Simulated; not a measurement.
# The vacancy V_Li (site 2) in Li3VO4 (Pmn2_1) at charge +1, part 2 of 3

How does the lattice of Li3VO4 (Pmn2_1) respond to V_Li (site 2) at charge +1, and which states lie at the filling edge? The model is a cell of 64 host atoms with 1 Li taken out.

Plane-wave PAW DFT, PBEsol; relaxation and single points of a defect supercell at fixed charge in a uniform background.

So far. Step 2 (Relaxation, PBEsol): After 100 cycles the residual stands at 0.92, against 0.044 at cycle 51 and a least value of 0.036. The cap of 100 cycles in the input ended the loop.

### 3. Relaxation

Level of this step: plane-wave PAW DFT, PBEsol; relaxation of all atoms of a defect supercell at fixed charge in a uniform background.

Random displacements of about 0.05 Å break the site symmetry at the start, so that the relaxation can reach a distorted minimum if there is one. Forces are taken at one point at (¼, ¼, ¼). The cell holds 1 electron fewer than the neutral one, with a uniform background that keeps it neutral on the whole.

The mend: a small smearing, so that levels that cross can share an electron.

qp1.relax_smeared/input.yaml reads:

```yaml
crystal:
  lattice:
    - [-6.28601216, 5.41796067, 4.92165736]
    - [6.28601216, -5.41796067, 4.92165736]
    - [6.28601216, 5.41796067, -4.92165736]
  atoms:
    - { symbol: Li, position: [0.33914451, 0.12883353, 0.45779915] }
    - { symbol: Li, position: [0.33914451, 0.62883353, 0.95779915] }
    - { symbol: Li, position: [0.83914451, 0.12883353, 0.95779915] }
    - { symbol: Li, position: [0.83914451, 0.62883353, 0.45779915] }
    - { symbol: Li, position: [0.42103438, 0.38134536, 0.29220085] }
    - { symbol: Li, position: [0.42103438, 0.88134536, 0.79220085] }
    - { symbol: Li, position: [0.92103438, 0.38134536, 0.79220085] }
    - { symbol: Li, position: [0.92103438, 0.88134536, 0.29220085] }
    - { symbol: Li, position: [0.42103438, 0.12883353, 0.03968902] }
    - { symbol: Li, position: [0.42103438, 0.62883353, 0.53968902] }
    - { symbol: Li, position: [0.92103438, 0.12883353, 0.53968902] }
    - { symbol: Li, position: [0.92103438, 0.62883353, 0.03968902] }
    - { symbol: Li, position: [0.33914451, 0.38134536, 0.71031098] }
    - { symbol: Li, position: [0.33914451, 0.88134536, 0.21031098] }
    - { symbol: Li, position: [0.83914451, 0.38134536, 0.21031098] }
    - { symbol: Li, position: [0.83914451, 0.88134536, 0.71031098] }
    - { symbol: Li, position: [0.08861835, 0.75533765, 0.83328069] }
    - { symbol: Li, position: [0.58861835, 0.25533765, 0.83328069] }
    - { symbol: Li, position: [0.58861835, 0.75533765, 0.33328069] }
    - { symbol: Li, position: [0.17205696, 0.25533765, 0.91671931] }
    - { symbol: Li, position: [0.17205696, 0.75533765, 0.41671931] }
    - { symbol: Li, position: [0.67205696, 0.25533765, 0.41671931] }
    - { symbol: Li, position: [0.67205696, 0.75533765, 0.91671931] }
    - { symbol: V, position: [0.08546854, 0.00052658, 0.08494196] }
    - { symbol: V, position: [0.08546854, 0.50052658, 0.58494196] }
    - { symbol: V, position: [0.58546854, 0.00052658, 0.58494196] }
    - { symbol: V, position: [0.58546854, 0.50052658, 0.08494196] }
    - { symbol: V, position: [0.16558462, 0.00052658, 0.66505804] }
    - { symbol: V, position: [0.16558462, 0.50052658, 0.16505804] }
    - { symbol: V, position: [0.66558462, 0.00052658, 0.16505804] }
    - { symbol: V, position: [0.66558462, 0.50052658, 0.66505804] }
    - { symbol: O, position: [0.21519257, 0.1676592, 0.27234663] }
    - { symbol: O, position: [0.21519257, 0.6676592, 0.77234663] }
    - { symbol: O, position: [0.71519257, 0.1676592, 0.77234663] }
    - { symbol: O, position: [0.71519257, 0.6676592, 0.27234663] }
    - { symbol: O, position: [0.41314872, 0.32682811, 0.08632061] }
    - { symbol: O, position: [0.41314872, 0.82682811, 0.58632061] }
    - { symbol: O, position: [0.91314872, 0.32682811, 0.58632061] }
    - { symbol: O, position: [0.91314872, 0.82682811, 0.08632061] }
    - { symbol: O, position: [0.21519257, 0.44284594, 0.54753337] }
    - { symbol: O, position: [0.21519257, 0.94284594, 0.04753337] }
    - { symbol: O, position: [0.71519257, 0.44284594, 0.04753337] }
    - { symbol: O, position: [0.71519257, 0.94284594, 0.54753337] }
    - { symbol: O, position: [0.14531257, 0.44284594, 0.97765337] }
    - { symbol: O, position: [0.14531257, 0.94284594, 0.47765337] }
    - { symbol: O, position: [0.64531257, 0.44284594, 0.47765337] }
    - { symbol: O, position: [0.64531257, 0.94284594, 0.97765337] }
    - { symbol: O, position: [0.14531257, 0.1676592, 0.70246663] }
    - { symbol: O, position: [0.14531257, 0.6676592, 0.20246663] }
    - { symbol: O, position: [0.64531257, 0.1676592, 0.20246663] }
    - { symbol: O, position: [0.64531257, 0.6676592, 0.70246663] }
    - { symbol: O, position: [0.37002561, 0.05452162, 0.81550399] }
    - { symbol: O, position: [0.37002561, 0.55452162, 0.31550399] }
    - { symbol: O, position: [0.87002561, 0.05452162, 0.31550399] }
    - { symbol: O, position: [0.87002561, 0.55452162, 0.81550399] }
    - { symbol: O, position: [0.48901763, 0.05452162, 0.43449601] }
    - { symbol: O, position: [0.48901763, 0.55452162, 0.93449601] }
    - { symbol: O, position: [0.98901763, 0.05452162, 0.93449601] }
    - { symbol: O, position: [0.98901763, 0.55452162, 0.43449601] }
    - { symbol: O, position: [0.49050749, 0.32682811, 0.66367939] }
    - { symbol: O, position: [0.49050749, 0.82682811, 0.16367939] }
    - { symbol: O, position: [0.99050749, 0.32682811, 0.16367939] }
    - { symbol: O, position: [0.99050749, 0.82682811, 0.66367939] }
  host:
    repeats: [1, 1, 1]
    atoms:
      - { symbol: Li, position: [0.33914451, 0.12883353, 0.45779915] }
      - { symbol: Li, position: [0.33914451, 0.62883353, 0.95779915] }
      # ... 62 more atoms of the perfect host
total_charge: 1
basis:
  ecutwfc: 420
  xc_grid: 2
hamiltonian:
  xc: pbesol
kpoints:
  mp_grid: { grid: [1, 1, 1], shift: [0.25, 0.25, 0.25] }
scf:
  occupations: { method: fermi_dirac, width: 0.01 }
  max_iter: 100
output:
  forces: true
  charged_corrections:
    epsilon: [3.25, 3.13, 3.33]
    static_epsilon: [6.65, 6.29, 7.7]
    defect_position: [0.088618, 0.255338, 0.333281]
relax:
  f_tol: 0.02
  max_steps: 80
  random_displacement: { amplitude: 0.05, seed: 4861 }
checkpoint:
  write: "../qp1.relax_smeared.run"
  compress: false
  write_wavefunctions: true
  write_every: 100000
```

Started as:

```bash
$ dft run input.yaml --threads 4 --pin off --max-ram 7536MiB --backend cpu --events-out ev --progress --plain --runs-dir out
```

Numbers of over 12 decimals in the logs are rounded to 6 here.

The program printed:

```text
[...]
Crystal: 63 atoms, lattice volume = 670.475 Å³
Basis set: ecut = 420 eV, 13091 PW (Γ), exchange–correlation on 144×144×144 points (8 copies of the dense FFT grid, shifted against one another)
Bands: 245, of which v1, the nominal top of the filled ones, is band 182 counted from 1 (181 counted from 0)
Symmetry: 1 space group operations
k-points: 1
[...]
SCF iter   1: F=—  HF=-45767.249638 eV  |F-HF|=—  |Δ(HF+E_count)|=         —  Δρ=3.78e-2  dr2=1.36e1  ethr=1.77e-3  ⟨swp⟩=5.0  Hψ=791  notcnv=0  defer=42
[...]
SCF iter  41: F=-45766.295784 eV  HF=-45766.295789 eV  |F-HF|=5.36e-6  |Δ(HF+E_count)|=   7.28e-7  Δρ=2.62e-5  dr2=6.13e-6  ethr=2.75e-9  ⟨swp⟩=3.0  Hψ=455  notcnv=0
SCF 1 converged in 41 iterations: F = -45766.295784 eV  dr2 = 6.13e-6
[...]
relax step   1: F+E_penalty+E_count = -45766.29578358 eV  Δ(F+E_penalty+E_count) = +0.000e0 eV  max|allowed force component| = 2.676e0 eV/Å  Δτ_max = 0.0000 Å  (41 SCF iters, dr2 threshold 1.00e-5 eV, accepted)
[... the SCF cycles and remarks between the steps are left out from here to the last step ...]
relax step   2: F+E_penalty+E_count = -45767.27382431 eV  Δ(F+E_penalty+E_count) = -9.780e-1 eV  max|allowed force component| = 1.501e0 eV/Å  Δτ_max = 0.1041 Å  (21 SCF iters, dr2 threshold 1.00e-4 eV, accepted)
relax step   3: F+E_penalty+E_count = -45767.70954624 eV  Δ(F+E_penalty+E_count) = -4.357e-1 eV  max|allowed force component| = 1.198e-1 eV/Å  Δτ_max = 0.1178 Å  (21 SCF iters, dr2 threshold 1.00e-4 eV, accepted)
relax step   4: F+E_penalty+E_count = -45767.71301174 eV  Δ(F+E_penalty+E_count) = -3.466e-3 eV  max|allowed force component| = 1.077e-1 eV/Å  Δτ_max = 0.0519 Å  (27 SCF iters, dr2 threshold 8.98e-7 eV, accepted)
relax step   5: F+E_penalty+E_count = -45767.72400635 eV  Δ(F+E_penalty+E_count) = -1.099e-2 eV  max|allowed force component| = 4.019e-2 eV/Å  Δτ_max = 0.0284 Å  (27 SCF iters, dr2 threshold 7.26e-7 eV, accepted)
relax step   6: F+E_penalty+E_count = -45767.72653460 eV  Δ(F+E_penalty+E_count) = -2.528e-3 eV  max|allowed force component| = 7.877e-2 eV/Å  Δτ_max = 0.0539 Å  (27 SCF iters, accepted)
relax step   7: F+E_penalty+E_count = -45767.72907026 eV  Δ(F+E_penalty+E_count) = -2.536e-3 eV  max|allowed force component| = 4.891e-2 eV/Å  Δτ_max = 0.0338 Å  (21 SCF iters, dr2 threshold 8.63e-7 eV, accepted)
relax step   8: F+E_penalty+E_count = -45767.73017088 eV  Δ(F+E_penalty+E_count) = -1.101e-3 eV  max|allowed force component| = 3.335e-2 eV/Å  Δτ_max = 0.0505 Å  (20 SCF iters, dr2 threshold 9.22e-7 eV, accepted)
relax step   9: F+E_penalty+E_count = -45767.73050101 eV  Δ(F+E_penalty+E_count) = -3.301e-4 eV  max|allowed force component| = 1.551e-2 eV/Å  Δτ_max = 0.0128 Å  (19 SCF iters, dr2 threshold 4.29e-7 eV, accepted)
iter 1 solved again at ethr=7.17e-11 eV; its pass at ethr=3.10e-3 eV (dr2=2.61e-7 eV) is discarded
[...]
SCF iter   4: F=-45767.730501 eV  HF=-45767.730501 eV  |F-HF|=7.21e-8  |Δ(HF+E_count)|=   1.13e-8  Δρ=2.89e-6  dr2=7.94e-8  ethr=2.75e-11  ⟨swp⟩=2.0  Hψ=604  notcnv=0
SCF 10 converged in 4 iterations: F = -45767.730501 eV  dr2 = 7.94e-8
relax step  10: F+E_penalty+E_count = -45767.73050116 eV  Δ(F+E_penalty+E_count) = -1.532e-7 eV  max|allowed force component| = 1.551e-2 eV/Å  Δτ_max = 0.0000 Å  (4 SCF iters, accepted)
NSCF: frozen V_eff on 1 k-points
the band table was solved once a step of the walk had ended and its energy, with any forces and stress, was formed, with the checks that follow a solve (927 applications of the Hamiltonian). They found nothing against the state; [...]
SCF converged after 4 iterations
Free energy (F): -45767.730501 eV
[...]
Internal energy: -45767.702390 eV  (E = F + TS)
E sigma→0 (E₀):  -45767.716446 eV
Entropy (-TS):   -0.028111 eV (-0.446 meV/atom)
Fermi energy:    2.834838 eV
[...]
--- Forces (eV/Å), atoms counted from 1 ---
  atom   1  Li    -0.00065862    -0.00009904     0.00014943
  atom   2  Li     0.00046792    -0.00243199    -0.00182175
  [... 2 atoms left out ...]
  atom   5  Li    -0.00257014     0.00046718     0.00006391
  [... 2 atoms left out ...]
  atom   8  Li     0.00077294     0.00047321     0.00122366
  [... 1 atom left out ...]
  atom  10  Li    -0.00106223     0.00067362     0.00063613
  atom  11  Li     0.00019710     0.00207263     0.00056911
  [... 17 atoms left out ...]
  atom  29  V     -0.00228004    -0.00069845    -0.01551139
  [... 2 atoms left out ...]
  atom  32  O      0.00456968    -0.00367600    -0.00303299
  [... 7 atoms left out ...]
  atom  40  O      0.00099258     0.00122022     0.00028188
  [... 12 atoms left out ...]
  atom  53  O     -0.00000074    -0.00345632    -0.00032009
  atom  54  O      0.00029009    -0.00462007     0.00010817
  [... 7 atoms left out ...]
  atom  62  O     -0.00187443    -0.00264521     0.01308260
  [... 1 atom left out ...]
  max |Σ_I F_I| component: 3.59e-5 eV/Å
--- Charged-cell corrections in eV (Makov–Payne, q = +1.000 e, ε = [6.650, 6.290, 7.700]) ---
  F (periodic)     = -45767.730501  (uncorrected; the corrections below are reported, never added to it)
  E_corr1          = +0.345639  (monopole, q²α_M/2ε̄L, of the cell on which ε is isotropic)
  F Makov-Payne    = -45767.384862  (F + E_corr1; no measured alignment; for a localised charge, not one spread in a band: unchecked)
  no potential alignment in this run, which stands beside a crystal: run the host's input off dft write-host-input, and read the two finished runs by dft place-levels (neither reads a slab, a wire or a sheet, whose cell leaves a vacuum)
--- Band table (eV) ---
[...]
--- Relaxed structure (10 steps of the walk, 10 accepted, 0 SCFs on fresh bases) ---
  F+E_penalty+E_count = -45767.73050116 eV   max|allowed force component| = 1.551e-2 eV/Å
  atoms:
    - { symbol: Li, position: [0.337832, 0.130677, 0.460476] }
    - { symbol: Li, position: [0.332675, 0.621982, 0.950571] }
    [... 2 atoms left out ...]
    - { symbol: Li, position: [0.422512, 0.385582, 0.293003] }
    [... 2 atoms left out ...]
    - { symbol: Li, position: [0.924850, 0.881496, 0.294094] }
    [... 1 atom left out ...]
    - { symbol: Li, position: [0.422235, 0.629314, 0.536918] }
    - { symbol: Li, position: [0.924942, 0.130796, 0.543260] }
    [... 17 atoms left out ...]
    - { symbol: V, position: [0.165563, 0.502968, 0.162634] }
    [... 2 atoms left out ...]
    - { symbol: O, position: [0.232511, 0.165300, 0.270641] }
    [... 7 atoms left out ...]
    - { symbol: O, position: [0.231803, 0.461137, 0.566539] }
    [... 12 atoms left out ...]
    - { symbol: O, position: [0.372074, 0.558160, 0.313945] }
    - { symbol: O, position: [0.836437, 0.018408, 0.317975] }
    [... 7 atoms left out ...]
    - { symbol: O, position: [0.986561, 0.332030, 0.154566] }
    [... 1 atom left out ...]
```

The job ended after 2.6 min (4 threads of Arm Neoverse V1, shared host; peak memory 1.3 GiB).

The steps of the relaxation:

| step | energy less that of the first step (eV) | largest force component (eV/Å) |
| --- | --- | --- |
| 1 | 0.0000 | 2.6765 |
| 2 | -0.9780 | 1.5011 |
| 3 | -1.4138 | 0.1198 |
| 4 | -1.4172 | 0.1077 |
| 5 | -1.4282 | 0.0402 |
| 6 | -1.4308 | 0.0788 |
| 7 | -1.4333 | 0.0489 |
| 8 | -1.4344 | 0.0334 |
| 9 | -1.4347 | 0.0155 |
| 10 | -1.4347 | 0.0155 |

The atoms that moved most (Å, from the sites as typed, ahead of the random displacement, the mean shift of all atoms taken out):

| atom | dx | dy | dz | length |
| --- | --- | --- | --- | --- |
| O54 | 0.000 | 0.023 | -0.355 | 0.355 |
| O32 | -0.134 | 0.093 | 0.083 | 0.183 |
| O40 | 0.130 | 0.090 | 0.079 | 0.177 |
| O61 | 0.001 | -0.142 | -0.078 | 0.162 |
| O62 | 0.000 | -0.103 | 0.052 | 0.115 |
| Li19 | 0.000 | -0.009 | 0.111 | 0.111 |
| V30 | 0.000 | -0.030 | -0.076 | 0.082 |
| Li14 | 0.048 | -0.041 | -0.032 | 0.071 |

The largest force component ends at 0.0155 eV/Å, within the tolerance of 0.02 eV/Å. The energy fell by 1.43 eV, counted from the randomly displaced start.

Neighbours of the ideal centre at the end:

| atom | distance (Å) |
| --- | --- |
| O62 | 2.079 |
| O40 | 2.154 |
| O32 | 2.160 |
| O54 | 2.338 |
| O53 | 2.988 |
| Li10 | 3.047 |
| Li5 | 3.049 |
| Li11 | 3.053 |
| Li8 | 3.054 |
| V29 | 3.059 |
| Li3 | 3.106 |
| Li15 | 3.106 |

(Part 2 of 3 ends here.)

[Logs are printed without paths, hosts, clocks, repeated set-up lines and the standing remarks that a program may print on its own settings, such as how far it seeks lower states.]

[Hosts, paths, dates, database ids (printed as entryN), source tags and the programs' standing remarks are cut or masked in the printed files.]

[A defect's name tells the site on which it was built; relaxed atoms can leave that site.]

[For some hosts the program warned that the k-mesh of the response run may be too coarse for force constants and the static dielectric constant; such warnings are not shown here.]
